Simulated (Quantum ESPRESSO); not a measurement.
# CaO (Lime): the gap against the share of exact exchange

Aim: the gap of CaO (Lime) for a series of mixing parameters, and the slope.

Program: Quantum ESPRESSO 7.5. Level of theory: DFT PBE, scalar-relativistic, plane waves, PseudoDojo norm-conserving pseudopotentials, table sr-pbe-0.4.1-standard, in the first sound run; inputs show where later runs differ. Results are calculated unless marked as measured.

## Step 1: The starting structure

It takes space group Fm-3m (No. 225, cubic). Conventional cell: a = 4.813 Å, b = 4.813 Å, c = 4.813 Å, α = 90.00°, β = 90.00°, γ = 90.00°. Nearest to Ca lie 6 O at 2.41 Å. O has 6 Ca at 2.41 Å nearest. Farther neighbours and most contacts between anions are not listed.

Coordinates:

```cif
data_structure
_symmetry_space_group_name_H-M 'Fm-3m'
_symmetry_Int_Tables_number 225
_cell_length_a 4.8130
_cell_length_b 4.8130
_cell_length_c 4.8130
_cell_angle_alpha 90.000
_cell_angle_beta 90.000
_cell_angle_gamma 90.000
_cell_volume 111.49
loop_
_atom_site_label
_atom_site_type_symbol
_atom_site_symmetry_multiplicity
_atom_site_Wyckoff_symbol
_atom_site_fract_x
_atom_site_fract_y
_atom_site_fract_z
_atom_site_occupancy
Ca1 Ca 4 a 0.00000 0.00000 0.00000 1
O1 O 4 b 0.50000 0.00000 0.00000 1
```

## Step 2: Ground state

The semilocal ground state, on a finer mesh, as the point of departure.

The input, scf.in:

```
&CONTROL
  calculation = 'scf'
  prefix      = 'x'
  outdir      = './tmp'
  pseudo_dir  = './pseudo'
  tprnfor     = .true.
  tstress     = .true.
/
&SYSTEM
  ibrav       = 0
  nat         = 2
  ntyp        = 2
  ecutwfc     = 84.0
  occupations = 'fixed'
  nbnd        = 10
/
&ELECTRONS
  conv_thr         = 1.0d-12
  mixing_beta      = 0.7
  electron_maxstep = 100
/
ATOMIC_SPECIES
 Ca     40.0780  Ca.upf
 O      15.9990  O.upf
CELL_PARAMETERS angstrom
     0.000000000    2.406500000    2.406500000
     2.406500000    0.000000000    2.406500000
     2.406500000    2.406500000    0.000000000
ATOMIC_POSITIONS crystal
 Ca     0.000000000   0.000000000   0.000000000
 O      0.500000000   0.500000000   0.500000000
K_POINTS automatic
 8 8 8 0 0 0
```

On the command line:

```bash
OMP_NUM_THREADS=1 mpirun -n 4 pw.x -nk 4 -in scf.in > scf.out
```

The program printed:

```text
Program PWSCF v.7.5

     This program is part of the open-source Quantum ESPRESSO suite
     for quantum simulation of materials; please cite
         "P. Giannozzi et al., J. Phys.:Condens. Matter 21 395502 (2009);
         "P. Giannozzi et al., J. Phys.:Condens. Matter 29 465901 (2017);
         "P. Giannozzi et al., J. Chem. Phys. 152 154105 (2020);
     in publications or presentations arising from this work. More details at

     Message from routine setup:
     using ibrav=0 with symmetry is DISCOURAGED, use correct ibrav instead

     G-vector sticks info
     --------------------
     sticks:   dense  smooth     PW     G-vecs:    dense   smooth      PW
     Sum         955     955    295                19603    19603    3215

     Using Slab Decomposition

     bravais-lattice index     =            0
     lattice parameter (alat)  =       6.4313  a.u.
     unit-cell volume          =     188.0980 (a.u.)^3
     number of atoms/cell      =            2
     number of atomic types    =            2
     number of electrons       =        16.00
     number of Kohn-Sham states=           10
     kinetic-energy cutoff     =      84.0000  Ry
     charge density cutoff     =     336.0000  Ry
     scf convergence threshold =      1.0E-12
     mixing beta               =       0.7000
     number of iterations used =            8  plain     mixing
     Exchange-correlation= PBE
                           (   1   4   3   4   0   0   0)

     celldm(1)=   6.431314  celldm(2)=   0.000000  celldm(3)=   0.000000
     celldm(4)=   0.000000  celldm(5)=   0.000000  celldm(6)=   0.000000

     crystal axes: (cart. coord. in units of alat)
               a(1) = (   0.000000   0.707107   0.707107 )
               a(2) = (   0.707107   0.000000   0.707107 )
               a(3) = (   0.707107   0.707107   0.000000 )

     reciprocal axes: (cart. coord. in units 2 pi/alat)
               b(1) = ( -0.707107  0.707107  0.707107 )
               b(2) = (  0.707107 -0.707107  0.707107 )
               b(3) = (  0.707107  0.707107 -0.707107 )

     PseudoPot. # 1 for Ca read from file:
     ./pseudo/Ca.upf
     Pseudo is Norm-conserving + core correction, Zval = 10.0
     Using radial grid of 1766 points,  6 beta functions with:
                l(1) =   0
                l(2) =   0
                l(3) =   1
                l(4) =   1
                l(5) =   2
                l(6) =   2

     PseudoPot. # 2 for O  read from file:
     ./pseudo/O.upf
     Pseudo is Norm-conserving + core correction, Zval =  6.0
     Using radial grid of  936 points,  5 beta functions with:
                l(1) =   0
                l(2) =   0
                l(3) =   1
                l(4) =   1
                l(5) =   2

     atomic species   valence    mass     pseudopotential
     Ca               10.00    40.07800     Ca( 1.00)
     O                 6.00    15.99900     O ( 1.00)

     48 Sym. Ops., with inversion, found

   Cartesian axes

     site n.     atom                  positions (alat units)
         1        Ca     tau(   1) = (   0.0000000   0.0000000   0.0000000  )
         2        O      tau(   2) = (   0.7071068   0.7071068   0.7071068  )

     number of k points=    29
                       cart. coord. in units 2pi/alat
        k(    1) = (   0.0000000   0.0000000   0.0000000), wk =   0.0039062
        k(    2) = (   0.0883883   0.0883883  -0.0883883), wk =   0.0312500
        k(    3) = (   0.1767767   0.1767767  -0.1767767), wk =   0.0312500
        k(    4) = (   0.2651650   0.2651650  -0.2651650), wk =   0.0312500
        k(    5) = (  -0.3535534  -0.3535534   0.3535534), wk =   0.0156250
        k(    6) = (   0.1767767   0.0000000   0.0000000), wk =   0.0234375
        k(    7) = (   0.2651650   0.0883883  -0.0883883), wk =   0.0937500
        k(    8) = (   0.3535534   0.1767767  -0.1767767), wk =   0.0937500
        k(    9) = (  -0.2651650  -0.4419417   0.4419417), wk =   0.0937500
        k(   10) = (  -0.1767767  -0.3535534   0.3535534), wk =   0.0937500
        k(   11) = (  -0.0883883  -0.2651650   0.2651650), wk =   0.0937500
        k(   12) = (   0.0000000  -0.1767767   0.1767767), wk =   0.0468750
        k(   13) = (   0.3535534   0.0000000   0.0000000), wk =   0.0234375
        k(   14) = (   0.4419417   0.0883883  -0.0883883), wk =   0.0937500
        k(   15) = (  -0.1767767  -0.5303301   0.5303301), wk =   0.0937500
        k(   16) = (  -0.0883883  -0.4419417   0.4419417), wk =   0.0937500
[...]
k(   22) = (   0.3535534   0.1767767   0.0000000), wk =   0.0937500
        k(   23) = (  -0.2651650  -0.4419417   0.6187184), wk =   0.1875000
        k(   24) = (  -0.1767767  -0.3535534   0.5303301), wk =   0.0937500
        k(   25) = (  -0.1767767  -0.5303301   0.7071068), wk =   0.0937500
        k(   26) = (  -0.0883883  -0.4419417   0.6187184), wk =   0.1875000
        k(   27) = (   0.0000000  -0.3535534   0.5303301), wk =   0.0937500
        k(   28) = (  -0.7071068   0.1767767  -0.0000000), wk =   0.0468750
        k(   29) = (  -0.7071068   0.3535534   0.0000000), wk =   0.0234375

     Dense  grid:    19603 G-vectors     FFT dimensions: (  40,  40,  40)

     Initial potential from superposition of free atoms

     starting charge      15.9951, renormalised to      16.0000
     Starting wfcs are    9 randomized atomic wfcs +    1 random wfcs

     per-process dynamical memory:    19.2 Mb

     Self-consistent Calculation

     iteration #  1     ecut=    84.00 Ry     beta= 0.70
     Davidson diagonalization with overlap
     ethr =  1.00E-02,  avg # of iterations =  6.8

     total energy              =    -110.48067460 Ry
     estimated scf accuracy    <       0.53838200 Ry

     iteration #  2     ecut=    84.00 Ry     beta= 0.70
     Davidson diagonalization with overlap
     ethr =  3.36E-03,  avg # of iterations =  4.5

     total energy              =    -110.47278444 Ry
     estimated scf accuracy    <       1.57511878 Ry

     iteration #  3     ecut=    84.00 Ry     beta= 0.70
     Davidson diagonalization with overlap
     ethr =  3.36E-03,  avg # of iterations =  3.8

     total energy              =    -110.77125561 Ry
     estimated scf accuracy    <       0.00587447 Ry

     iteration #  4     ecut=    84.00 Ry     beta= 0.70
     Davidson diagonalization with overlap
     ethr =  3.67E-05,  avg # of iterations =  5.2

     total energy              =    -110.77400619 Ry
     estimated scf accuracy    <       0.00206754 Ry

     iteration #  5     ecut=    84.00 Ry     beta= 0.70
     Davidson diagonalization with overlap
     ethr =  1.29E-05,  avg # of iterations =  3.4

     total energy              =    -110.77444317 Ry
     estimated scf accuracy    <       0.00000435 Ry

     iteration #  6     ecut=    84.00 Ry     beta= 0.70
     Davidson diagonalization with overlap
     ethr =  2.72E-08,  avg # of iterations =  5.7

     total energy              =    -110.77445987 Ry
     estimated scf accuracy    <       0.00000379 Ry

     iteration #  7     ecut=    84.00 Ry     beta= 0.70
     Davidson diagonalization with overlap
     ethr =  2.37E-08,  avg # of iterations =  2.1

     total energy              =    -110.77445983 Ry
     estimated scf accuracy    <       0.00000058 Ry

     iteration #  8     ecut=    84.00 Ry     beta= 0.70
     Davidson diagonalization with overlap
     ethr =  3.60E-09,  avg # of iterations =  4.2

     total energy              =    -110.77446014 Ry
     estimated scf accuracy    <       0.00000036 Ry

     iteration #  9     ecut=    84.00 Ry     beta= 0.70
     Davidson diagonalization with overlap
     ethr =  2.23E-09,  avg # of iterations =  1.1

     total energy              =    -110.77446011 Ry
     estimated scf accuracy    <       0.00000010 Ry

     iteration # 10     ecut=    84.00 Ry     beta= 0.70
     Davidson diagonalization with overlap
     ethr =  6.13E-10,  avg # of iterations =  2.9

     total energy              =    -110.77446014 Ry
     estimated scf accuracy    <          1.2E-10 Ry

     iteration # 11     ecut=    84.00 Ry     beta= 0.70
     Davidson diagonalization with overlap
     ethr =  7.67E-13,  avg # of iterations =  7.5

     total energy              =    -110.77446014 Ry
     estimated scf accuracy    <          7.9E-09 Ry

     iteration # 12     ecut=    84.00 Ry     beta= 0.70
     Davidson diagonalization with overlap
     ethr =  7.67E-13,  avg # of iterations =  5.6

     total energy              =    -110.77446014 Ry
     estimated scf accuracy    <          5.6E-10 Ry

     iteration # 13     ecut=    84.00 Ry     beta= 0.70
     Davidson diagonalization with overlap
     ethr =  7.67E-13,  avg # of iterations =  3.9

     End of self-consistent calculation

          k = 0.0000 0.0000 0.0000 (  2445 PWs)   bands (ev):

   -29.9285 -10.6889 -10.6889 -10.6889  -7.7172   7.7453   7.7453   7.7453
    12.4602  13.9727

          k = 0.0884 0.0884-0.0884 (  2463 PWs)   bands (ev):

   -29.9140 -10.8909 -10.6968 -10.6968  -7.5050   7.2183   7.5393   7.5393
    13.1384  13.9323

          k = 0.1768 0.1768-0.1768 (  2451 PWs)   bands (ev):

   -29.8788 -11.2995 -10.7155 -10.7155  -7.0699   6.2304   7.0974   7.0974
    13.9975  14.5875

          k = 0.2652 0.2652-0.2652 (  2455 PWs)   bands (ev):

   -29.8433 -11.6408 -10.7341 -10.7341  -6.6988   5.4352   6.7127   6.7127
    14.4446  15.8128

          k =-0.3536-0.3536 0.3536 (  2452 PWs)   bands (ev):

   -29.8284 -11.7691 -10.7418 -10.7418  -6.5570   5.1382   6.5661   6.5661
    14.7770  16.2337

          k = 0.1768 0.0000 0.0000 (  2461 PWs)   bands (ev):

   -29.9092 -10.8952 -10.7216 -10.7216  -7.4679   6.9256   7.6275   7.6275
    13.2042  14.5339

          k = 0.2652 0.0884-0.0884 (  2459 PWs)   bands (ev):

   -29.8811 -11.1788 -10.7525 -10.7386  -7.1841   6.2950   7.2724   7.3746
    13.2605  14.1749

          k = 0.3536 0.1768-0.1768 (  2445 PWs)   bands (ev):

   -29.8458 -11.4995 -10.7712 -10.7677  -6.8666   5.7276   6.7844   6.9779
    13.6443  15.2666

          k =-0.2652-0.4419 0.4419 (  2446 PWs)   bands (ev):

   -29.8241 -11.6780 -10.8043 -10.7671  -6.6789   5.3872   6.5780   6.6781
    14.4260  15.3008

          k =-0.1768-0.3536 0.3536 (  2435 PWs)   bands (ev):

   -29.8290 -11.6448 -10.8244 -10.7425  -6.6979   5.4282   6.6127   6.7177
    14.5127  15.2664

          k =-0.0884-0.2652 0.2652 (  2455 PWs)   bands (ev):

   -29.8575 -11.4183 -10.8100 -10.7117  -6.9213   5.8741   6.8080   7.0984
    13.9357  14.9561

          k = 0.0000-0.1768 0.1768 (  2449 PWs)   bands (ev):

   -29.8927 -11.1060 -10.7576 -10.6927  -7.2557   6.5831   7.1827   7.4757
    13.7566  13.8872

          k = 0.3536 0.0000 0.0000 (  2429 PWs)   bands (ev):

   -29.8631 -11.1884 -10.8004 -10.8004  -7.2026   6.0853   7.4491   7.4491
    12.4629  14.3491

          k = 0.4419 0.0884-0.0884 (  2446 PWs)   bands (ev):

   -29.8352 -11.3328 -10.8504 -10.8314  -7.1238   5.9856   7.1304   7.2621
    12.4061  15.1836

          k =-0.1768-0.5303 0.5303 (  2437 PWs)   bands (ev):

   -29.8137 -11.4511 -10.9398 -10.8276  -6.9881   5.9723   6.6756   6.9561
    13.0963  15.5788

          k =-0.0884-0.4419 0.4419 (  2437 PWs)   bands (ev):

   -29.8113 -11.4886 -11.0041 -10.7913  -6.8674   5.8026   6.6571   6.7178
    14.1866  14.9199

          k = 0.0000-0.3536 0.3536 (  2437 PWs)   bands (ev):

[...]
k = 0.5303-0.0000 0.0000 (  2438 PWs)   bands (ev):

[...]
k =-0.0884-0.6187 0.6187 (  2440 PWs)   bands (ev):

[...]
k = 0.0000-0.5303 0.5303 (  2430 PWs)   bands (ev):

[...]
k =-0.7071 0.0000 0.0000 (  2450 PWs)   bands (ev):

[...]
k = 0.3536 0.1768 0.0000 (  2456 PWs)   bands (ev):

   -29.8531 -11.3375 -10.8442 -10.7507  -7.0253   5.9500   6.9805   7.2359
    13.1273  14.8391

          k =-0.2652-0.4419 0.6187 (  2441 PWs)   bands (ev):

   -29.8249 -11.4875 -10.9076 -10.7869  -6.8834   5.7689   6.6936   6.9138
    13.6228  15.2202

          k =-0.1768-0.3536 0.5303 (  2448 PWs)   bands (ev):

   -29.8132 -11.5483 -10.9224 -10.8115  -6.8288   5.7173   6.6315   6.7068
    14.4813  14.5642

          k =-0.1768-0.5303 0.7071 (  2435 PWs)   bands (ev):

   -29.8142 -11.3384 -10.9306 -10.8830  -7.1470   6.1305   6.9469   7.1141
    12.4734  15.5591

          k =-0.0884-0.4419 0.6187 (  2440 PWs)   bands (ev):

   -29.8024 -11.3108 -11.0498 -10.9078  -7.0769   6.2706   6.6451   6.8791
    13.2615  15.1005

          k = 0.0000-0.3536 0.5303 (  2450 PWs)   bands (ev):

   -29.8069 -11.3758 -11.0536 -10.8527  -6.9664   6.0250   6.7178   6.7349
    14.1880  14.3969

          k =-0.7071 0.1768-0.0000 (  2434 PWs)   bands (ev):

   -29.7983 -11.2247 -11.0100 -10.9662  -7.2924   6.4936   6.9043   7.0888
    12.2315  15.9974

          k =-0.7071 0.3536 0.0000 (  2468 PWs)   bands (ev):

   -29.7978 -11.1007 -11.0965 -11.0965  -7.1084   6.4788   6.6927   6.6927
    14.0540  14.0540

     highest occupied, lowest unoccupied level (ev):     7.7453   11.4074

!    total energy              =    -110.77446014 Ry
     estimated scf accuracy    <          9.3E-14 Ry

     The total energy is the sum of the following terms:
     one-electron contribution =     -25.34051235 Ry
     hartree contribution      =      20.74126030 Ry
     xc contribution           =     -23.24081532 Ry
     ewald contribution        =     -82.93439277 Ry

     convergence has been achieved in  13 iterations

     Forces acting on atoms (cartesian axes, Ry/au):

     atom    1 type  1   force =    -0.00000000   -0.00000000    0.00000000
     atom    2 type  2   force =     0.00000000    0.00000000   -0.00000000

     Total force =     0.000000     Total SCF correction =     0.000000

     Computing stress (Cartesian axis) and pressure

          total   stress  (Ry/bohr**3)                   (kbar)     P=        8.88
   0.00006035  -0.00000000   0.00000000            8.88       -0.00        0.00
  -0.00000000   0.00006035   0.00000000           -0.00        8.88        0.00
   0.00000000   0.00000000   0.00006035            0.00        0.00        8.88

     Writing all to output data dir ./tmp/x.save/ :
     XML data file, charge density, pseudopotentials, collected wavefunctions

   JOB DONE.
```

The job ended after 5.6 s (4 MPI ranks of Arm Neoverse V2, shared host; peak memory 0.08 GiB; 22 s of CPU time).

Numbers from this step:

- free energy: -1507.1633 eV
- energy per atom: -753.5817 eV
- volume per atom: 13.94 Å³
- pressure: 0.8880 GPa
- gap on the ground-state mesh: 3.662 eV

At this level the gap is 3.66 eV on the k-mesh of the self-consistent run, which can miss the band edges.

[end of part 1 of 3]

[Launcher and loader lines and one remark on files are left out of these logs.]

[Logs are printed without paths, hosts, clocks, repeated set-up lines and the standing remarks that a program may print on its own settings, such as how far it seeks lower states.]

[Hosts, paths, dates, database ids (printed as entryN), source tags and the programs' standing remarks are cut or masked in the printed files.]
